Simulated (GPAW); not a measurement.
Records of electronic-structure calculations.

## Near-edge structure at the F K edge of CaMgAsO4F (Tilasite, C2/c)

Symmetry: C2/c, No. 15, monoclinic system. The conventional cell has a = 6.681 Å, b = 8.950 Å, c = 7.047 Å, α = 90.00°, β = 113.10°, γ = 90.00°. As has 4 O at 1.68 to 1.69 Å nearest. Ca has 1 F at 2.24 Å and 6 O at 2.41 to 2.63 Å nearest. Nearest to Mg lie 2 F at 1.91 Å and 4 O at 2.08 to 2.12 Å. F has 2 Mg at 1.91 Å and 1 Ca at 2.24 Å nearest. Nearest to O lie 1 As at 1.69 Å and 1 Mg at 2.12 Å and 2 Ca at 2.41 to 2.63 Å. O has 1 As at 1.68 Å and 1 Mg at 2.08 Å and 1 Ca at 2.46 Å nearest. Farther neighbours and most contacts between anions are not listed.

| Item | Value |
| --- | --- |
| method | X-ray absorption from dipole matrix elements to empty bands, plane-wave PAW LDA (and 1 further level or step) |
| program | GPAW 26.7.0 |
| settings of one run | absorber element F, edge K, core hole FCH, cutoff 500 eV, 3×3×3 k-mesh, smearing width 0.02 eV, charge keyword 0 e, hole distance 5.584 Å, k mesh spectrum 4×4×3, empty bands 118, core width tabulated 0.2089 eV |
| cost | 4 runs, 4 min in all on 4 MPI ranks of Intel Xeon Platinum 8488C (Sapphire Rapids), shared host (the runs of this entry) |
| notes | The holes are only 5.6 Å apart, so the shape is probably not converged with cell size; no larger cell was run here. The mesh is coarse (0.32 Å⁻¹ between points), so small maxima may be mesh ripples. The structure is a published determination, not relaxed. |
| absorber and edge | F K, atom 7 of the ground-state input (counted from 1) |
| surroundings | 2 Mg at 1.91 Å and 1 Ca at 2.24 Å (distorted trigonal planar, site symmetry 2) |
| highest intensity below 16 eV | 8.0 eV above the zero, height 2.93 |
| photon energy of the zero, with the added terms | 680.6 eV (raw 690.5 eV; LDA puts this hole about 5 eV below PBE, itself good to a few eV) |

The F K edge of atom 7, with 2 Mg at 1.91 Å and 1 Ca at 2.24 Å (distorted trigonal planar, site symmetry 2), has its highest intensity of the first 16 eV at 8.0 eV above the zero, near 689 eV in photon energy (LDA puts this hole about 5 eV below PBE, itself good to a few eV), 2.9 times the mean level of the first 20 eV (Gaussian full width 0.9 eV up to 4 eV, rising linearly to 3.5 eV at 25 eV). The neutral-cell energy lies +1.0 eV from the charged-cell zero, a gap made of the charged-cell error and of where the added electron settles.

[Hosts, paths, dates, database ids (printed as entryN), source tags and the programs' standing remarks are cut or masked in the printed files.]

[Lists of maxima count a maximum above −3 eV only where it reaches 4 % of the highest in the window and stands out from its surroundings by 2 % of it (1.5 % where it reaches 55 %); shoulders and weaker maxima are passed over, and of the rest the first, up to two pre-edge ones and the few strongest are named.]
